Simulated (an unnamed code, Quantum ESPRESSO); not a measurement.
# CsI (Fm-3m): phonons by linear response, part 2 of 4

Wanted: phonon bands, density of states and zone-centre response of CsI (Fm-3m).

Quantum ESPRESSO 7.5; DFT LDA, scalar-relativistic, plane waves, PseudoDojo stringent norm-conserving pseudopotentials.

So far. Step 2 (A probe with smearing): A gap of 3.5 eV opens on this mesh, so the crystal is taken as an insulator; the start stands at -1.3 GPa. Step 4 (Self-consistent run for the response): The cell stands at -0.002 GPa, close enough for phonons. The relaxed cell has a = 7.454 Å (conventional setting).

## Step 5: Phonons on a q mesh

Linear response treats each wavevector in the unit cell, with no supercell; the 2×2×2 mesh fixes the range of the force constants to be had.

The input, ph.in:

```
phonons
&inputph
   prefix = 'x'
   outdir = './tmp'
   fildyn = 'x.dyn'
   tr2_ph = 1.0d-18
   epsil = .true.
   ldisp = .true.
   nq1 = 2
   nq2 = 2
   nq3 = 2
/
```

The run is started by

```console
$ OMP_NUM_THREADS=1 mpirun -n 2 ph.x -nk 2 -in ph.in > ph.out
```

Numbers of over 12 decimals in the logs are rounded to 6 here.

Output:

```text
[banners, grids, parts of the stress and lines that vanish by symmetry left out]
[banner, memory and clock lines left out]
Program PHONON v.7.5

     ./tmp/x.save/

     IMPORTANT: XC functional enforced from input :
     Exchange-correlation= PW
                           (   1   4   0   0   0   0   0)
     Any further DFT definition will be discarded
     Please, verify this is what you really want

     G-vector sticks info

     Reading collected, re-writing distributed wavefunctions in ./tmp/

     Dynamical matrices for ( 2, 2, 2)  uniform grid of q-points
     (   3 q-points):
       N         xq(1)         xq(2)         xq(3)
       1   0.000000000   0.000000000   0.000000000
       2   0.500000000  -0.500000000   0.500000000
       3   0.000000000  -1.000000000   0.000000000

     Number and degeneracy of irreps per q-point
       N         xq(1)         xq(2)         xq(3)   N irreps
       1   0.000000000   0.000000000   0.000000000       2
        3   3
       2   0.500000000  -0.500000000   0.500000000       4
        1   2   1   2
       3   0.000000000  -1.000000000   0.000000000       4
        1   1   2   2

     Calculation of q =    0.0000000   0.0000000   0.0000000

     phonons

     bravais-lattice index     =            2
     lattice parameter (alat)  =      14.0854  a.u.
     unit-cell volume          =     698.6241 (a.u.)^3
     number of atoms/cell      =            2
     number of atomic types    =            2
     kinetic-energy cut-off    =      76.0000  Ry
     charge density cut-off    =     304.0000  Ry
     convergence threshold     =      1.0E-18
     beta                      =       0.7000
     number of iterations used =            4
     Exchange-correlation= PW
                           (   1   4   0   0   0   0   0)

     celldm(1)=   14.08536  celldm(2)=    0.00000  celldm(3)=    0.00000
     celldm(4)=    0.00000  celldm(5)=    0.00000  celldm(6)=    0.00000

     crystal axes: (cart. coord. in units of alat)
               a(1) = ( -0.5000  0.0000  0.5000 )
               a(2) = (  0.0000  0.5000  0.5000 )
               a(3) = ( -0.5000  0.5000  0.0000 )

     reciprocal axes: (cart. coord. in units 2 pi/alat)
               b(1) = ( -1.0000 -1.0000  1.0000 )
               b(2) = (  1.0000  1.0000  1.0000 )
               b(3) = ( -1.0000  1.0000 -1.0000 )

     Atoms inside the unit cell:

     Cartesian axes

     site n.  atom      mass           positions (alat units)
        1  Cs    132.9055   tau(    1) = (    0.00000    0.00000    0.00000  )
        2  I     126.9045   tau(    2) = (   -0.50000    0.50000    0.50000  )

     Computing dynamical matrix for
                    q = (   0.0000000   0.0000000   0.0000000 )

     49 Sym.Ops. (with q -> -q+G )

     G cutoff = 1527.7403  (  62487 G-vectors)     FFT grid: ( 60, 60, 60)
     number of k points=     8

     PseudoPot. # 1 for Cs read from file:
     ./pseudo/Cs.upf
     Pseudo is Norm-conserving + core correction, Zval =  9.0

     PseudoPot. # 2 for I  read from file:
     ./pseudo/I.upf
     Pseudo is Norm-conserving + core correction, Zval = 17.0

     Mode symmetry, O_h (m-3m)  point group:

     Electric field:
     Dielectric constant
     Born effective charges in two ways

     Atomic displacements:
     There are    2 irreducible representations

     Representation     1      3 modes -  To be done

     Representation     2      3 modes -  To be done

     Alpha used in Ewald sum =   2.8000

     Electric Fields Calculation

      iter #   1   av.it.:   6.7
      thresh= 1.000E-02 alpha_mix =  0.700 |ddv_scf|^2 =  4.321E-08

      [... iterations left out ...]
      iter #   8   av.it.:  14.9
      thresh= 7.468E-10 alpha_mix =  0.700 |ddv_scf|^2 =  1.128E-19

     End of electric fields calculation

          Dielectric constant in cartesian axis

          (       3.075073806       0.000000000       0.000000000 )
          (       0.000000000       3.075073806      -0.000000000 )
          (       0.000000000      -0.000000000       3.075073806 )

          Effective charges (d Force / dE) in cartesian axis without acoustic sum rule applied (asr)

           atom    1  Cs    Mean Z*:        1.20051
      Ex  (        1.20051        0.00000       -0.00000 )
      Ey  (       -0.00000        1.20051       -0.00000 )
      Ez  (       -0.00000       -0.00000        1.20051 )
           atom    2  I     Mean Z*:       -1.22197
      Ex  (       -1.22197        0.00000        0.00000 )
      Ey  (        0.00000       -1.22197       -0.00000 )
      Ez  (        0.00000       -0.00000       -1.22197 )

          Effective charges Sum: Mean:       -0.02146
             -0.02146        0.00000        0.00000
              0.00000       -0.02146       -0.00000
              0.00000       -0.00000       -0.02146

          Effective charges (d Force / dE) in cartesian axis with asr applied:
           atom    1  Cs    Mean Z*:        1.21124
      E*x (        1.21124       -0.00000       -0.00000 )
      E*y (       -0.00000        1.21124        0.00000 )
      E*z (       -0.00000        0.00000        1.21124 )
           atom    2  I     Mean Z*:       -1.21124
      E*x (       -1.21124        0.00000        0.00000 )
      E*y (        0.00000       -1.21124       -0.00000 )
      E*z (        0.00000       -0.00000       -1.21124 )

     Representation #   1 modes #   1   2   3

     Self-consistent Calculation

      iter #   1   av.it.:   8.4
      thresh= 1.000E-02 alpha_mix =  0.700 |ddv_scf|^2 =  1.083E-06

      [... iterations left out ...]
      iter #   9   av.it.:  14.8
      thresh= 1.314E-10 alpha_mix =  0.700 |ddv_scf|^2 =  2.777E-20

     End of self-consistent calculation

     Convergence has been achieved

     Representation #   2 modes #   4   5   6

     Self-consistent Calculation

      iter #   1   av.it.:   6.0
      thresh= 1.000E-02 alpha_mix =  0.700 |ddv_scf|^2 =  5.861E-08

      [... iterations left out ...]
      iter #   8   av.it.:  14.5
      thresh= 1.817E-10 alpha_mix =  0.700 |ddv_scf|^2 =  7.039E-20

     End of self-consistent calculation

     Convergence has been achieved

     Number of q in the star =    1
     List of q in the star:
          1   0.000000000   0.000000000   0.000000000

          Dielectric constant in cartesian axis

          (       3.075073806       0.000000000       0.000000000 )
          (       0.000000000       3.075073806      -0.000000000 )
          (       0.000000000      -0.000000000       3.075073806 )

          Effective charges (d Force / dE) in cartesian axis without acoustic sum rule applied (asr)

           atom    1  Cs    Mean Z*:        1.20051
      Ex  (        1.20051        0.00000       -0.00000 )
      Ey  (       -0.00000        1.20051       -0.00000 )
      Ez  (       -0.00000       -0.00000        1.20051 )
           atom    2  I     Mean Z*:       -1.22197
      Ex  (       -1.22197        0.00000        0.00000 )
      Ey  (        0.00000       -1.22197       -0.00000 )
      Ez  (        0.00000       -0.00000       -1.22197 )

          Effective charges Sum: Mean:       -0.02146
             -0.02146        0.00000        0.00000
              0.00000       -0.02146       -0.00000
              0.00000       -0.00000       -0.02146

          Effective charges (d Force / dE) in cartesian axis with asr applied:
           atom    1  Cs    Mean Z*:        1.21124
      E*x (        1.21124       -0.00000       -0.00000 )
      E*y (       -0.00000        1.21124        0.00000 )
      E*z (       -0.00000        0.00000        1.21124 )
           atom    2  I     Mean Z*:       -1.21124
      E*x (       -1.21124        0.00000        0.00000 )
      E*y (        0.00000       -1.21124       -0.00000 )
      E*z (        0.00000       -0.00000       -1.21124 )

          Effective charges (d P / du) in cartesian axis

           atom      1Cs
      Px  (        1.20052       -0.00000        0.00000 )
      Py  (       -0.00000        1.20052       -0.00000 )
      Pz  (        0.00000       -0.00000        1.20052 )
           atom      2I
      Px  (       -1.22196        0.00000       -0.00000 )
      Py  (        0.00000       -1.22196        0.00000 )
      Pz  (       -0.00000        0.00000       -1.22196 )

     Diagonalizing the dynamical matrix

     q = (    0.000000000   0.000000000   0.000000000 )

 **************************************************************************
     freq (    1) =       0.043328 [THz] =       1.445271 [cm-1]
     freq (    2) =       0.043328 [THz] =       1.445271 [cm-1]
     freq (    3) =       0.043328 [THz] =       1.445271 [cm-1]
     freq (    4) =       2.151725 [THz] =      71.773828 [cm-1]
     freq (    5) =       2.151725 [THz] =      71.773828 [cm-1]
     freq (    6) =       2.151725 [THz] =      71.773828 [cm-1]
 **************************************************************************

     Mode symmetry, O_h (m-3m)  point group:

     freq (   1-   3) =          1.4  [cm-1]   --> T_1u G_15  G_4- I
     freq (   4-   6) =         71.8  [cm-1]   --> T_1u G_15  G_4- I

     Calculation of q =    0.5000000  -0.5000000   0.5000000
     [... set-up and bands at k+q left out ...]

     Mode symmetry, D_3d (-3m)  point group:

     Atomic displacements:
     There are    4 irreducible representations

     Representation     1      1 modes -  To be done

     Representation     2      2 modes -  To be done

     Representation     3      1 modes -  To be done

     Representation     4      2 modes -  To be done

     Message from routine init_vloc:
     Interpolation table for Vloc re-allocated

     Alpha used in Ewald sum =   2.8000

     Representation #   1 mode #   1

     Self-consistent Calculation

      iter #   1   av.it.:   8.8
      thresh= 1.000E-02 alpha_mix =  0.700 |ddv_scf|^2 =  7.182E-05

      [... iterations left out ...]
      iter #  10   av.it.:  12.5
      thresh= 3.932E-10 alpha_mix =  0.700 |ddv_scf|^2 =  4.687E-20

     End of self-consistent calculation

     Convergence has been achieved

     Representation #   2 modes #   2   3

     Self-consistent Calculation

[...]
[... iterations left out ...]
[...]
End of self-consistent calculation

     Convergence has been achieved

     Representation #   3 mode #   4

     Self-consistent Calculation

[...]
[... iterations left out ...]
[...]
End of self-consistent calculation

     Convergence has been achieved

     Representation #   4 modes #   5   6

     Self-consistent Calculation

[...]
[... iterations left out ...]
[...]
End of self-consistent calculation

     Convergence has been achieved

     Number of q in the star =    4
     List of q in the star:
          1   0.500000000  -0.500000000   0.500000000
          2   0.500000000   0.500000000  -0.500000000
          3  -0.500000000  -0.500000000  -0.500000000
          4   0.500000000  -0.500000000  -0.500000000

     Diagonalizing the dynamical matrix

     q = (    0.500000000  -0.500000000   0.500000000 )

 **************************************************************************
     freq (    1) =       1.562213 [THz] =      52.109807 [cm-1]
     freq (    2) =       1.562213 [THz] =      52.109807 [cm-1]
     freq (    3) =       1.664839 [THz] =      55.533052 [cm-1]
     freq (    4) =       1.664839 [THz] =      55.533052 [cm-1]
     freq (    5) =       1.923716 [THz] =      64.168242 [cm-1]
     freq (    6) =       2.125594 [THz] =      70.902182 [cm-1]
 **************************************************************************

     Mode symmetry, D_3d (-3m)  point group:

     freq (   1-   2) =         52.1  [cm-1]   --> E_u  L_3'
     freq (   3-   4) =         55.5  [cm-1]   --> E_g  L_3
     freq (   5-   5) =         64.2  [cm-1]   --> A_1g L_1
     freq (   6-   6) =         70.9  [cm-1]   --> A_2u L_2'

     Calculation of q =    0.0000000  -1.0000000   0.0000000
     [... set-up and bands at k+q left out ...]

     Mode symmetry, D_4h(4/mmm) point group:

     Atomic displacements:
     There are    4 irreducible representations

     Representation     1      1 modes -  To be done

     Representation     2      1 modes -  To be done

     Representation     3      2 modes -  To be done

     Representation     4      2 modes -  To be done

     Alpha used in Ewald sum =   2.8000

     Representation #   1 mode #   1

     Self-consistent Calculation

[...]
[... iterations left out ...]
[...]
End of self-consistent calculation

     Convergence has been achieved

     Representation #   2 mode #   2

     Self-consistent Calculation

[...]
[... iterations left out ...]
[...]
End of self-consistent calculation

     Convergence has been achieved

     Representation #   3 modes #   3   4

     Self-consistent Calculation

      iter #   1   av.it.:   8.3
      thresh= 1.000E-02 alpha_mix =  0.700 |ddv_scf|^2 =  3.568E-06

      [... iterations left out ...]
      iter #   9   av.it.:  13.8
      thresh= 3.073E-10 alpha_mix =  0.700 |ddv_scf|^2 =  9.589E-20

     End of self-consistent calculation

     Convergence has been achieved

     Representation #   4 modes #   5   6

     Self-consistent Calculation

      iter #   1   av.it.:   5.8
      thresh= 1.000E-02 alpha_mix =  0.700 |ddv_scf|^2 =  2.766E-07

      [... iterations left out ...]
      iter #   9   av.it.:  13.8
      thresh= 1.093E-10 alpha_mix =  0.700 |ddv_scf|^2 =  4.155E-21

     End of self-consistent calculation

     Convergence has been achieved

     Number of q in the star =    3
     List of q in the star:
          1   0.000000000  -1.000000000   0.000000000
          2  -1.000000000   0.000000000   0.000000000
          3   0.000000000   0.000000000   1.000000000

     Diagonalizing the dynamical matrix

     q = (    0.000000000  -1.000000000   0.000000000 )

 **************************************************************************
     freq (    1) =       0.502567 [THz] =      16.763815 [cm-1]
     freq (    2) =       0.502567 [THz] =      16.763815 [cm-1]
     freq (    3) =       0.997815 [THz] =      33.283531 [cm-1]
     freq (    4) =       2.203863 [THz] =      73.512965 [cm-1]
     freq (    5) =       2.203863 [THz] =      73.512965 [cm-1]
     freq (    6) =       2.258722 [THz] =      75.342851 [cm-1]
 **************************************************************************

     Mode symmetry, D_4h(4/mmm) point group:

     freq (   1-   2) =         16.8  [cm-1]   --> E_u  X_5' M_5'
     freq (   3-   3) =         33.3  [cm-1]   --> A_2u X_4' M_4'
     freq (   4-   5) =         73.5  [cm-1]   --> E_u  X_5' M_5'
     freq (   6-   6) =         75.3  [cm-1]   --> A_2u X_4' M_4'
```

Read from the output:

```yaml
miss_of_the_charge_sum_rule: 0.02146 e
largest_acoustic_frequency_at_the_zone_centre_before_the_sum_rule: 1.45 cm⁻¹
highest_optical_zone_centre_mode_no_lo_to_term: 71.77 cm⁻¹
lowest_optical_zone_centre_mode: 71.77 cm⁻¹
mean_high_frequency_dielectric_constant: 3.075
largest_born_charge_in_size_third_of_the_trace: 1.222 e
lowest_mode_on_the_q_mesh_acoustic_ones_at_the_zone_centre_apart: 16.76 cm⁻¹
```

Frequencies (cm⁻¹) at each irreducible wavevector; negative means imaginary. Frequencies by wavevector:

```tsv
q (fractions)	star	mode 1	mode 2	mode 3	mode 4	mode 5	mode 6
0 0 0	1	1.45	1.45	1.45	71.77	71.77	71.77
0 0 -0.5	4	52.11	52.11	55.53	55.53	64.17	70.9
0 -0.5 -0.5	3	16.76	16.76	33.28	73.51	73.51	75.34
```

Born charge (rows field, columns displacement), before the sum rule (e), principal values of the symmetric part by kind of site:

```tsv
atom	atoms with these values	low	middle	high	mean
Cs1	1	1.20	1.20	1.20	1.20
I2	1	-1.22	-1.22	-1.22	-1.22
```

In full for Cs1:

```
1.20 0.00 0.00
0.00 1.20 0.00
0.00 0.00 1.20
```

High-frequency dielectric tensor:

```
3.08 0.00 0.00
0.00 3.08 0.00
0.00 0.00 3.08
```

The acoustic modes at Γ come out as far as 1.4 cm⁻¹ from zero, where they should vanish, a small numerical error; the Born charges miss their sum rule by 0.021 e, which is fair.

## Step 6: Force constants in real space

The dynamical matrices of the mesh are Fourier-transformed to force constants in real space, after the long-range dipole part is taken out.

The input, q2r.in:

```
&input
   fildyn = 'x.dyn'
   zasr = 'crystal'
   flfrc = 'x.fc'
/
```

The run is started by

```console
$ q2r.x < q2r.in > q2r.out
```

Output:

```text
[banners, grids, parts of the stress and lines that vanish by symmetry left out]
[banner, memory and clock lines left out]
Program Q2R v.7.5

  reading grid info from file x.dyn0

  reading force constants from file x.dyn1
 macroscopic fields = T
   3.07507   0.00000   0.00000
   0.00000   3.07507  -0.00000
[...]
na=            1
[...]
na=            2
[...]
0.00000  -1.22197  -0.00000
   0.00000  -0.00000  -1.22197
  Norm of the difference between old and new effective charges:    0.026283
  alpha Ewald:    5.025461
  nqs=            1
 q=   0.00000000  0.00000000  0.00000000
  reading force constants from file x.dyn2
  alpha Ewald:    5.025461
  nqs=            4
 q=   0.50000000 -0.50000000  0.50000000
[...]
reading force constants from file x.dyn3
  alpha Ewald:    5.025461
  nqs=            3
[...]
q=  -1.00000000  0.00000000  0.00000000
 q=   0.00000000  0.00000000  1.00000000

      q-space grid ok, #points =    8

      fft-check success (sum of imaginary terms < 10^-12)
```

## Step 7: Interpolated phonon bands

From the force constants any wavevector is cheap; points of the mesh come back as solved, but for the sum rule and, in polar crystals, the LO-TO term at Γ; the rest is interpolation.

The input, matdyn.in:

```
&input
   asr = 'crystal'
   flfrc = 'x.fc'
   flfrq = 'x.freq'
   flvec = 'x.modes'
   q_in_band_form = .true.
   q_in_cryst_coord = .true.
/
8
  0.0000000   0.0000000   0.0000000  12  ! GAMMA
  0.0000000   0.5000000   0.5000000  12  ! X
  0.0000000   0.6250000   0.3750000   1  ! U
 -0.3750000   0.3750000   0.0000000  12  ! K
  0.0000000   0.0000000   0.0000000  12  ! GAMMA
  0.0000000   0.5000000   0.0000000  12  ! L
 -0.2500000   0.5000000   0.2500000  12  ! W
  0.0000000   0.5000000   0.5000000   1  ! X
```

The run is started by

```console
$ matdyn.x -in matdyn.in > matdyn.out
```

Output:

```text
[banner, memory and clock lines left out]
Program MATDYN v.7.5

 mass for atomic type   1 not given; uses mass from file x.fc
 mass for atomic type   2 not given; uses mass from file x.fc
 Norm of the difference between old and new effective charges:    3.46e-18

 Norm of the difference between old and new force-constants:   2.46241e-05
```

Numbers from this step:

```
lowest frequency on the path : 0 cm⁻¹
```

Matdyn.x, sum rule crystal. Phonon branches along the path, in cm⁻¹:

```tsv
point	branch 1	branch 2	branch 3	branch 4	branch 5	branch 6
Γ	0	0	0	72	72	93
halfway	16	16	54	71	74	74
X	17	17	33	74	74	75
halfway	22	25	33	72	73	75
U	31	31	40	68	71	76
jump to K	31	31	40	68	71	76
halfway	20	42	47	60	74	79
Γ	0	0	0	72	72	93
halfway	31	31	37	67	67	87
L	52	52	56	56	64	71
halfway	38	39	57	58	70	73
W	27	27	55	56	75	75
halfway	21	32	34	69	74	76
X	17	17	33	74	74	75
```

The phonon branches as a text plot (rows in cm⁻¹):

```
     91 |***                       ********
     87 |   *                     *        **
     83 |    *                   *           **
     79 |                       *              *
     76 |     * *** **************              *      **********
     72 |*******  ********        *********      *******      ***
     68 |        *       **** *   **       **        *       *
     64 |       *         ****   *           **  ****       *
     60 |       *            *  *              **    *     *
     56 |      * *          * **                ***********
     52 |                     **               * **        *
     48 |     *   *       ** * **             * *  **
     45 |                                    * *    *       *
     41 |    *     *        *   **            *      **
     37 |           *    ***     *          **        *      *
     33 |            *****        *        *           **    ****
     29 |   *           *****     *         *           ***** *
     25 |               *    **    *      **               **
     21 |  *           *       **  *      *                  ***
     17 |      ********          *  *    *                     **
     14 |    **                   * *   *
     10 | * *                      * ** *
      6 |  *                        ***
      2 |**                            *
         Γ           X  U|K            Γ         L        W     X
```

All branches are real along the path.

[end of part 2 of 4]

[Host names and launcher messages were left out of these logs when they were recorded.]

[Logs are printed without paths, hosts, clocks, repeated set-up lines and the standing remarks that a program may print on its own settings, such as how far it seeks lower states.]

[Hosts, paths, dates, database ids (printed as entryN), source tags and the programs' standing remarks are cut or masked in the printed files.]
